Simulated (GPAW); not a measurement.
An input for GPAW 26.7.0 (GeS (Pnma)):

```python
import json
import numpy as np
from gpaw.mpi import world
from gpaw.response.g0w0 import G0W0

gw = G0W0('full.gpw',
    filename='gw',
    kpts=[0],
    bands=(18, 22),
    ecut=30,
    nbands=61,
    integrate_gamma='WS',
    ppa=True,
    xc='rALDA',
    fxc_mode='GWG')
gw.calculate()
res = {mode: {k: v for k, v in r.items() if k != 'sigma_eskwn'}
       for mode, r in gw.all_results.items()}

if world.rank == 0:
    with open('result.json', 'w') as f:
        json.dump(res, f, default=lambda x: x.tolist())
```

```sh
mpirun -n 4 gpaw python run.py
```

The stored states that it reads are on a 2×4×4 mesh. It takes space group Pnma (No. 62, orthorhombic). The conventional cell has a = 10.481 Å, b = 3.646 Å, c = 4.299 Å, α = 90.00°, β = 90.00°, γ = 90.00°. Ge has 3 S at 2.44 to 2.45 Å nearest. Nearest to S lie 3 Ge at 2.44 to 2.45 Å. Farther neighbours and most contacts between anions are not listed.

How long will it take on 4 MPI ranks of Arm Neoverse V1, shared host, and how much memory?

It took 2.5 min; on shared hardware allow 75 s to 5 min. Peak host memory was 2.7 GiB.

The screening grows as filled bands × empty bands × pairs of k points, times the square of the screening basis for the matrix.

[Paths, hosts, dates, memory and timing lines, banners, echoed tables and standing remarks are left out of the program output.]

[Logs are printed without paths, hosts, clocks, repeated set-up lines and the standing remarks that a program may print on its own settings, such as how far it seeks lower states.]

[Runs of the session that timed out or met a known fault of the program may be left out.]

[Hosts, paths, dates, database ids (printed as entryN), source tags and the programs' standing remarks are cut or masked in the printed files.]
